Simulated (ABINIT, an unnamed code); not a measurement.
VBiO4 (Clinobisvanite), treated twice.

It takes space group C2/c (No. 15, monoclinic). Conventional cell: a = 7.247 Å, b = 11.697 Å, c = 5.090 Å, α = 90.00°, β = 134.22°, γ = 90.00°. V has 4 O at 1.69 to 1.77 Å nearest. Bi has 8 O at 2.35 to 2.63 Å nearest. Nearest to O lie 1 V at 1.77 Å and 2 Bi at 2.35 to 2.37 Å. Nearest to O lie 1 V at 1.69 Å and 2 Bi at 2.52 to 2.63 Å. Farther neighbours and most contacts between anions are not listed.

```cif
data_structure
_symmetry_space_group_name_H-M 'P 1'
_symmetry_Int_Tables_number 1
_cell_length_a 6.8802
_cell_length_b 6.8802
_cell_length_c 5.0898
_cell_angle_alpha 111.552
_cell_angle_beta 111.552
_cell_angle_gamma 116.438
_cell_volume 154.60
loop_
_atom_site_label
_atom_site_type_symbol
_atom_site_fract_x
_atom_site_fract_y
_atom_site_fract_z
_atom_site_occupancy
V1 V 0.87000 0.13000 0.75000 1
V2 V 0.13000 0.87000 0.25000 1
Bi3 Bi 0.36650 0.63350 0.75000 1
Bi4 Bi 0.63350 0.36650 0.25000 1
O5 O 0.93830 0.35470 0.63880 1
O6 O 0.64530 0.06170 0.86120 1
O7 O 0.06170 0.64530 0.36120 1
O8 O 0.35470 0.93830 0.13880 1
O9 O 0.81130 0.70990 0.87960 1
O10 O 0.29010 0.18870 0.62040 1
O11 O 0.18870 0.29010 0.12040 1
O12 O 0.70990 0.81130 0.37960 1
```

The cell and positions come from the Crystallography Open Database and are kept as given unless a step says otherwise. Spin-orbit coupling is left out unless a run names it.

The first (ABINIT, G0W0 on LDA, norm-conserving files, 2×2×4 mesh, 134 bands, screening to 98 eV, Godby-Needs plasmon pole) moved the gap on the mesh from 2.32 eV to 3.71 eV.

What gap does the second give (unnamed code, G0W0 on LDA, PAW, 2×2×4 mesh, 126 bands, screening to 97.96 eV, contour deformation)?

3.64 eV, that is −0.06 eV from the first. The starting gaps already differ by −0.03 eV, and the corrections by −0.04 eV.

The 2×2×4 mesh is coarse for this cell (its supercell is 14 Å along the shortest edge). The RPA ε∞ on it, from the LDA start, is 5.89, 6.87 and 7.38; such meshes misread the long-range screening, most where the gap is narrow.

Where an edge is built on 6p states of lead, bismuth or thallium, scalar-relativistic gaps usually stand too wide, by a few tenths to over one eV.

Wall times in the study that this comes from, which may hold more runs than are used here (LDA, VBiO4, 12 atoms), on shared hosts:

| program | run | k-mesh | cutoff | bands | empty bands | screening cutoff | frequencies | hardware | wall time |
| --- | --- | --- | --- | --- | --- | --- | --- | --- | --- |
| unnamed code | G0W0 | 2×2×4 | 420 eV | – | 74 | 98 eV | contour deformation | 8 threads of Arm Neoverse V2 | 13 s |

Each time is that of one step. Some steps read the files of earlier runs, which need not all be listed here.

[Paths, hosts, dates, memory and timing lines, banners, echoed tables and standing remarks are left out of the program output.]

[Logs are printed without paths, hosts, clocks, repeated set-up lines and the standing remarks that a program may print on its own settings, such as how far it seeks lower states.]

[Runs of the session that timed out or met a known fault of the program may be left out.]

[Hosts, paths, dates, database ids (printed as entryN), source tags and the programs' standing remarks are cut or masked in the printed files.]

[G0W0 gaps are taken among the corrected bands and points alone; a level outside them can change the order at an edge.]

[Where the unnamed code stands beside ABINIT at settings called matched, ABINIT's density can come from a denser mesh and the files from another edition; pairs whose starting gaps differed by over 0.03 eV were left out, so agreement reads better than it is.]
